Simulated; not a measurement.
# ZnHOF (Pnma): band gap by G0W0 on PBE

How far does one-shot GW move the PBE gap of ZnHOF (Pnma)?

Method: PBE, then G0W0 on it, plane waves, PAW.

### 1. Starting point

Symmetry: Pnma, No. 62, orthorhombic system. Conventional cell: a = 10.228 Å, b = 3.112 Å, c = 4.716 Å, α = 90.00°, β = 90.00°, γ = 90.00°. Nearest to Zn lie 3 F at 2.02 to 2.05 Å and 3 O at 2.12 to 2.13 Å. Nearest to H lie 1 O at 0.90 Å. Nearest to O lie 1 H at 0.90 Å and 3 Zn at 2.12 to 2.13 Å. F has 3 Zn at 2.02 to 2.05 Å nearest. Farther neighbours and most contacts between anions are not listed.

As a file:

```cif
data_structure
_symmetry_space_group_name_H-M 'P 1'
_symmetry_Int_Tables_number 1
_cell_length_a 10.2280
_cell_length_b 3.1125
_cell_length_c 4.7165
_cell_angle_alpha 90.000
_cell_angle_beta 90.000
_cell_angle_gamma 90.000
_cell_volume 150.15
loop_
_atom_site_label
_atom_site_type_symbol
_atom_site_fract_x
_atom_site_fract_y
_atom_site_fract_z
_atom_site_occupancy
Zn1 Zn 0.13816 0.75000 0.53130 1
Zn2 Zn 0.36184 0.25000 0.03130 1
Zn3 Zn 0.63816 0.75000 0.96870 1
Zn4 Zn 0.86184 0.25000 0.46870 1
H5 H 0.93940 0.75000 0.90290 1
H6 H 0.56060 0.25000 0.40290 1
H7 H 0.43940 0.75000 0.59710 1
H8 H 0.06060 0.25000 0.09710 1
O9 O 0.44900 0.75000 0.78700 1
O10 O 0.05100 0.25000 0.28700 1
O11 O 0.94900 0.75000 0.71300 1
O12 O 0.55100 0.25000 0.21300 1
F13 F 0.20400 0.25000 0.77400 1
F14 F 0.29600 0.75000 0.27400 1
F15 F 0.70400 0.25000 0.72600 1
F16 F 0.79600 0.75000 0.22600 1
```

The start is a cell from the Crystallography Open Database.

### 2. Relaxing the structure

The structure is relaxed first.

This step: DFT, PBE, plane waves, PAW; PAW set soft_1.

input.yaml

```yaml
crystal:
  lattice:
    - [10.228, 0.0, 0.0]
    - [0.0, 3.1125, 0.0]
    - [0.0, 0.0, 4.7165]
  atoms:
    - { symbol: Zn, position: [0.13816, 0.75, 0.5313] }
    - { symbol: Zn, position: [0.36184, 0.25, 0.0313] }
    - { symbol: Zn, position: [0.63816, 0.75, 0.9687] }
    - { symbol: Zn, position: [0.86184, 0.25, 0.4687] }
    - { symbol: H, position: [0.9394, 0.75, 0.9029] }
    - { symbol: H, position: [0.5606, 0.25, 0.4029] }
    - { symbol: H, position: [0.4394, 0.75, 0.5971] }
    - { symbol: H, position: [0.0606, 0.25, 0.0971] }
    - { symbol: O, position: [0.449, 0.75, 0.787] }
    - { symbol: O, position: [0.051, 0.25, 0.287] }
    - { symbol: O, position: [0.949, 0.75, 0.713] }
    - { symbol: O, position: [0.551, 0.25, 0.213] }
    - { symbol: F, position: [0.204, 0.25, 0.774] }
    - { symbol: F, position: [0.296, 0.75, 0.274] }
    - { symbol: F, position: [0.704, 0.25, 0.726] }
    - { symbol: F, position: [0.796, 0.75, 0.226] }
kpoints:
  mp_grid: { grid: [2, 6, 4] }
hamiltonian:
  xc: pbe
  pseudopotentials: { kind: paw, paw: { folder: soft_1 } }
scf:
  occupations: { method: fermi_dirac, width: 0.02 }
relax:
  f_tol: 0.02
  max_steps: 60
output:
  write_density: true
  write_potential: true
  elf: true
  volumetric_format: npy
```

Command:

```sh
$ dft run input.yaml --threads 2 --pin off --max-ram 92160MiB --backend cuda --events-out ev --progress --plain --runs-dir out --devices 1 --max-vram 13GiB
```

Numbers of over 12 decimals in the logs are rounded to 6 here.

The program printed:

```text
GPUs: using 1 of 1 available (devices: 1).
Engine: dft, x86_64-unknown-linux-gnu
Pseudopotentials: kind: paw
Pseudopotential: Zn, paw, valence charge 12, recommended cutoff 420 eV (normal), soft_1/Zn.paw
Pseudopotential: H, paw, valence charge 1, recommended cutoff 420 eV (normal), soft_1/H.paw
Pseudopotential: O, paw, valence charge 6, recommended cutoff 420 eV (normal), soft_1/O.paw
Pseudopotential: F, paw, valence charge 7, recommended cutoff 420 eV (normal), soft_1/F.paw
Functional definition: PBE
  parameter kappa = 0.804
  parameter beta = 0.066725
  exchange = pbe_x(kappa = kappa, mu = beta*pi^2/3)
  correlation = pbe_c(beta = beta)
device memory: the entry about to start is reckoned to put 2.9 GiB on a device that reports 29.2 GiB free (of which the cap on the GPU budget leaves the run 13.0 GiB)
GPU FFT provider: cuFFT
GPU libraries: cuBLAS 13.8.2, cuFFT 12.4.0, cuSOLVER 12.3.4
Crystal: 16 atoms, lattice volume = 150.148 Å³
Basis set: ecut = 420 eV, 2935 PW (Γ), exchange–correlation on 144×48×64 points (8 copies of the dense FFT grid, shifted against one another)
Bands: 68, of which v1, the nominal top of the filled ones, is band 52 counted from 1 (51 counted from 0)
Symmetry: 8 space group operations
Space group: Pnma (ITA 62), of the structure as read, at distance tolerance 5.3e-5 Å
k-points: 24 of 48
Non-local potential: Zn, projectors of the file, l = 0: 2, l = 1: 2, l = 2: 3, l = 3: 1
Non-local potential: H, projectors of the file, l = 0: 2, l = 1: 1
Non-local potential: O, projectors of the file, l = 0: 2, l = 1: 2, l = 2: 1
Non-local potential: F, projectors of the file, l = 0: 2, l = 1: 2, l = 2: 1
PAW form: soft (Blöchl's): semilocal exchange-correlation on the pseudo side does not see the compensation charge
PAW one-centre angular grid: Zn, 590 points (default); XC on 64 Gauss nodes
PAW one-centre angular grid: H, 110 points (default); XC on 64 Gauss nodes
PAW one-centre angular grid: O, 110 points (default); XC on 64 Gauss nodes
PAW one-centre angular grid: F, 110 points (default); XC on 64 Gauss nodes
Initial density: superposition of atomic densities (chi_scale 0.1, normalization cell, long waves kept (reshape's long-wave potential 0.24 eV rms))
Initial wavefunctions: pseudopotential atomic-orbital guess
GPU buffer pool allocated for 55296 grid points (all kernels)
GPU transforms: local potential and band sums: pruned to the plane-wave sphere, on 72×24×32
Functional: x = pbe(κ = 0.804, μ = 0.219515), c = pbe(β = 0.066725)
SCF iter   1: F=—  HF=-18865.898904 eV  |F-HF|=—  |Δ(HF+E_count)|=         —  Δρ=2.32e-1  dr2=6.49e1  ethr=3.10e-3  ⟨swp⟩=6.5  Hψ=7309  notcnv=0  defer=28
preconditioner: auto → Resta (q_TF=auto, 2.566 Å⁻¹)  ε∞=4.0  [insulator: Δε(μ)=1.631 eV  Ē_g=17.763 eV  σ=0.020 eV  W_gap=1.00  n_scr=44 (ndim 8)  ℏωp=30.9 eV  f_vac=0.014  D(μ)=0.00/eV (n_scr^D=0)  ε∞_Penn≈4.0]
SCF iter   2: F=—  HF=-18848.698478 eV  |F-HF|=—  |Δ(HF+E_count)|=    1.72e1  Δρ=7.84e-2  dr2=5.52e0  ethr=3.10e-3  ⟨swp⟩=4.0  Hψ=4239  notcnv=0  defer=288
SCF iter   3: F=—  HF=-18846.799318 eV  |F-HF|=—  |Δ(HF+E_count)|=    1.90e0  Δρ=3.24e-2  dr2=1.83e0  ethr=3.10e-3  ⟨swp⟩=2.0  Hψ=3240  notcnv=0  defer=288
SCF iter   4: F=—  HF=-18846.310795 eV  |F-HF|=—  |Δ(HF+E_count)|=   4.89e-1  Δρ=1.08e-2  dr2=2.88e-1  ethr=1.76e-3  ⟨swp⟩=2.2  Hψ=2726  notcnv=0  defer=288
SCF iter   5: F=—  HF=-18846.299360 eV  |F-HF|=—  |Δ(HF+E_count)|=   1.14e-2  Δρ=8.42e-3  dr2=6.49e-2  ethr=2.77e-4  ⟨swp⟩=3.0  Hψ=3194  notcnv=0  defer=288
SCF iter   6: F=—  HF=-18846.286137 eV  |F-HF|=—  |Δ(HF+E_count)|=   1.32e-2  Δρ=1.13e-3  dr2=1.70e-3  ethr=6.24e-5  ⟨swp⟩=2.2  Hψ=2599  notcnv=0  defer=288
SCF iter   7: F=—  HF=-18846.286961 eV  |F-HF|=—  |Δ(HF+E_count)|=   8.25e-4  Δρ=1.09e-3  dr2=9.64e-4  ethr=1.64e-6  ⟨swp⟩=3.0  Hψ=3236  notcnv=0  defer=288
SCF iter   8: F=—  HF=-18846.287458 eV  |F-HF|=—  |Δ(HF+E_count)|=   4.96e-4  Δρ=3.55e-4  dr2=1.44e-4  ethr=9.27e-7  ⟨swp⟩=2.0  Hψ=2881  notcnv=0  defer=288
SCF iter   9: F=—  HF=-18846.287538 eV  |F-HF|=—  |Δ(HF+E_count)|=   8.01e-5  Δρ=1.01e-4  dr2=1.03e-5  ethr=1.39e-7  ⟨swp⟩=2.0  Hψ=2348  notcnv=0  defer=288
SCF iter  10: F=-18846.287550 eV  HF=-18846.287549 eV  |F-HF|=6.09e-7  |Δ(HF+E_count)|=   1.13e-5  Δρ=1.71e-5  dr2=3.41e-7  ethr=9.62e-9  ⟨swp⟩=11.3  Hψ=15104  notcnv=0
SCF 1 converged in 10 iterations: F = -18846.287550 eV  dr2 = 3.41e-7
  greatest PAW one-centre occupation: 0.995 electrons in one spin orbital (limit 2), on the Zn atom at site 1 (counted from 0), in its partial waves of l = 2
relax step   1: F+E_penalty+E_count = -18846.28754952 eV  Δ(F+E_penalty+E_count) = +0.000e0 eV  max|allowed force component| = 4.559e0 eV/Å  Δτ_max = 0.0000 Å  (10 SCF iters, dr2 threshold 1.00e-5 eV, accepted)
[...]
relax step   2: F+E_penalty+E_count = -18847.05729776 eV  Δ(F+E_penalty+E_count) = -7.697e-1 eV  max|allowed force component| = 1.151e0 eV/Å  Δτ_max = 0.0706 Å  (7 SCF iters, dr2 threshold 1.00e-4 eV, accepted)
[...]
relax step   3: F+E_penalty+E_count = -18847.27312344 eV  Δ(F+E_penalty+E_count) = -2.158e-1 eV  max|allowed force component| = 2.344e-1 eV/Å  Δτ_max = 0.0855 Å  (6 SCF iters, dr2 threshold 8.28e-5 eV, accepted)
[...]
relax step   4: F+E_penalty+E_count = -18847.33424689 eV  Δ(F+E_penalty+E_count) = -6.112e-2 eV  max|allowed force component| = 2.126e-1 eV/Å  Δτ_max = 0.0656 Å  (6 SCF iters, dr2 threshold 3.44e-6 eV, accepted)
[...]
relax step   5: F+E_penalty+E_count = -18847.36680410 eV  Δ(F+E_penalty+E_count) = -3.256e-2 eV  max|allowed force component| = 1.071e-1 eV/Å  Δτ_max = 0.1232 Å  (7 SCF iters, dr2 threshold 2.82e-6 eV, accepted)
[...]
relax step   6: F+E_penalty+E_count = -18847.37019035 eV  Δ(F+E_penalty+E_count) = -3.386e-3 eV  max|allowed force component| = 3.520e-2 eV/Å  Δτ_max = 0.0215 Å  (5 SCF iters, dr2 threshold 2.91e-6 eV, accepted)
[...]
relax step   7: F+E_penalty+E_count = -18847.37091051 eV  Δ(F+E_penalty+E_count) = -7.202e-4 eV  max|allowed force component| = 1.921e-2 eV/Å  Δτ_max = 0.0108 Å  (7 SCF iters, accepted)
device memory: the entry about to start is reckoned to put 3.1 GiB (of the 3.2 GiB reckoned in all, the device holds 0.1 GiB already) on a device that reports 38.2 GiB free (of which the cap on the GPU budget leaves the run 12.9 GiB)
NSCF: frozen V_eff on 24 k-points, pencils in batches of 32, up to order 272
the band table was solved once a step of the walk had ended and its energy, with any forces and stress, was formed, with the checks that follow a solve (7972 applications of the Hamiltonian). They found nothing against the state; the energy, forces and stress were not computed again (output.eigenvalues in the input reference)
SCF converged after 7 iterations
Free energy (F): -18847.370911 eV
Harris-Foulkes:  -18847.370910 eV  (|F-HF|=2.52e-8)
Internal energy: -18847.370911 eV  (E = F + TS)
E sigma→0 (E₀):  -18847.370911 eV
Fermi energy:    6.048345 eV
--- Per-component energies (eV) ---
  E_band       = -160.204751
  E_kinetic    = 2105.954789
  E_local      = -12072.801164  (includes V_loc(G=0)·N_el)
  E_nonlocal   = 3877.953910
  E_hartree    = 4555.965681
  E_xc         = -937.589062
  E_vxc        = -1002.676911  (∫ρ·V_xc dr)
  E_paw        = -9085.303971  (= ΣΔE_a)
  E_vpaw       = -2180.565119  (= ΣTr[D̂ρ^β])
  E_aug_tail   = 0.001057  (compensation charges beyond the density's cutoff)
  E_ewald      = -7291.552151
  E_smearing   = -0.000000  (= −TS)
  E_closure    = -0.000000  (closes the sum)
  Σ components = -18847.370911   (vs F -18847.370911, Δ=0.00e0)
--- Forces (eV/Å), atoms counted from 1 ---
  atom   1  Zn     0.00531375     0.00000000     0.00057483
  atom   2  Zn    -0.00531375     0.00000000     0.00057483
  atom   3  Zn     0.00531375     0.00000000    -0.00057483
  atom   4  Zn    -0.00531375     0.00000000    -0.00057483
  atom   5  H     -0.00878692     0.00000000    -0.01268469
  atom   6  H      0.00878692     0.00000000    -0.01268469
  atom   7  H     -0.00878692     0.00000000     0.01268469
  atom   8  H      0.00878692     0.00000000     0.01268469
  atom   9  O      0.01921468     0.00000000    -0.00773118
  atom  10  O     -0.01921468     0.00000000    -0.00773118
  atom  11  O      0.01921468     0.00000000     0.00773118
  atom  12  O     -0.01921468     0.00000000     0.00773118
  atom  13  F      0.00035037     0.00000000    -0.00848540
  atom  14  F     -0.00035037     0.00000000    -0.00848540
  atom  15  F      0.00035037     0.00000000     0.00848540
  atom  16  F     -0.00035037     0.00000000     0.00848540
  max |Σ_I F_I| component: 6.83e-18 eV/Å
--- Band table (eV; the first three rows and the last of 24) ---
  k-point 0: bands = [... 48 lower, 4.1814, 4.3477, 4.6095, 4.6799, 7.4074, 9.7256, 10.1329, 12.1423, ... 12 higher]
  k-point 1: bands = [... 48 lower, 4.1682, 4.3130, 4.5412, 4.5997, 8.2389, 10.0473, 10.4839, 11.6067, ... 12 higher]
  k-point 2: bands = [... 48 lower, 4.2374, 4.2374, 4.4888, 4.4888, 9.8488, 9.8488, 10.9651, 10.9651, ... 12 higher]
  k-point 23: bands = [... 48 lower, 3.9708, 3.9708, 3.9708, 3.9708, 11.9609, 11.9609, 11.9609, 11.9609, ... 12 higher]
--- Relaxed structure (7 steps of the walk, 7 accepted, 0 SCFs on fresh bases) ---
  F+E_penalty+E_count = -18847.37091051 eV   max|allowed force component| = 1.921e-2 eV/Å
  atoms:
    - { symbol: Zn, position: [0.128218, 0.750000, 0.524912] }
    - { symbol: Zn, position: [0.371782, 0.250000, 0.024912] }
    - { symbol: Zn, position: [0.628218, 0.750000, 0.975088] }
    - { symbol: Zn, position: [0.871782, 0.250000, 0.475088] }
    - { symbol: H, position: [0.914117, 0.750000, 0.903769] }
    - { symbol: H, position: [0.585883, 0.250000, 0.403769] }
    - { symbol: H, position: [0.414117, 0.750000, 0.596231] }
    - { symbol: H, position: [0.085883, 0.250000, 0.096231] }
    - { symbol: O, position: [0.441846, 0.750000, 0.795157] }
    - { symbol: O, position: [0.058154, 0.250000, 0.295157] }
    - { symbol: O, position: [0.941846, 0.750000, 0.704843] }
    - { symbol: O, position: [0.558154, 0.250000, 0.204843] }
    - { symbol: F, position: [0.193569, 0.250000, 0.801946] }
    - { symbol: F, position: [0.306431, 0.750000, 0.301946] }
    - { symbol: F, position: [0.693569, 0.250000, 0.698054] }
    - { symbol: F, position: [0.806431, 0.750000, 0.198054] }
```

The job ended after 18 s (1 × NVIDIA H100 80GB HBM3 (shared by 6 runs) with 2 threads of AMD EPYC 7R13 (Zen 3), shared host; peak memory 1 GiB; 16 s of CPU time).

Relaxation path:

| step | energy less that of the first step (eV) | largest force component (eV/Å) |
| --- | --- | --- |
| 1 | 0.0000 | 4.5591 |
| 2 | -0.7697 | 1.1507 |
| 3 | -0.9856 | 0.2344 |
| 4 | -1.0467 | 0.2126 |
| 5 | -1.0793 | 0.1071 |
| 6 | -1.0826 | 0.0352 |
| 7 | -1.0834 | 0.0192 |

The run keeps the 8 symmetry operations that it works with, so distortions that break them were not tested.

The atoms that moved most (Å):

| atom | dx | dy | dz | length |
| --- | --- | --- | --- | --- |
| H5 | -0.259 | 0.000 | 0.004 | 0.259 |
| H6 | 0.259 | 0.000 | 0.004 | 0.259 |
| H8 | 0.259 | 0.000 | -0.004 | 0.259 |
| H7 | -0.259 | 0.000 | -0.004 | 0.259 |
| F14 | 0.107 | 0.000 | 0.132 | 0.170 |
| F15 | -0.107 | 0.000 | -0.132 | 0.170 |
| F16 | 0.107 | 0.000 | -0.132 | 0.170 |
| F13 | -0.107 | 0.000 | 0.132 | 0.170 |

[end of part 1 of 3]

[Paths, hosts, dates, memory and timing lines, banners, echoed tables and standing remarks are left out of the program output.]

[Logs are printed without paths, hosts, clocks, repeated set-up lines and the standing remarks that a program may print on its own settings, such as how far it seeks lower states.]

[Runs of the session that timed out or met a known fault of the program may be left out.]

[Cells called generated may have been cut or substituted from an entry of the Crystallography Open Database or the Materials Project.]

[Hosts, paths, dates, database ids (printed as entryN), source tags and the programs' standing remarks are cut or masked in the printed files.]

[Where an RPA ε∞ is given, it is that of the G0W0 mesh and is not shown converged in it. Names of k-points follow the symmetry that the program found, which can be lower than the space group named. Band edges on a path are those of the sampled points; other points can move an edge, and change direct to indirect where valleys lie close.]

[Hybrid gaps are those of their k-mesh and are not shown converged in it.]
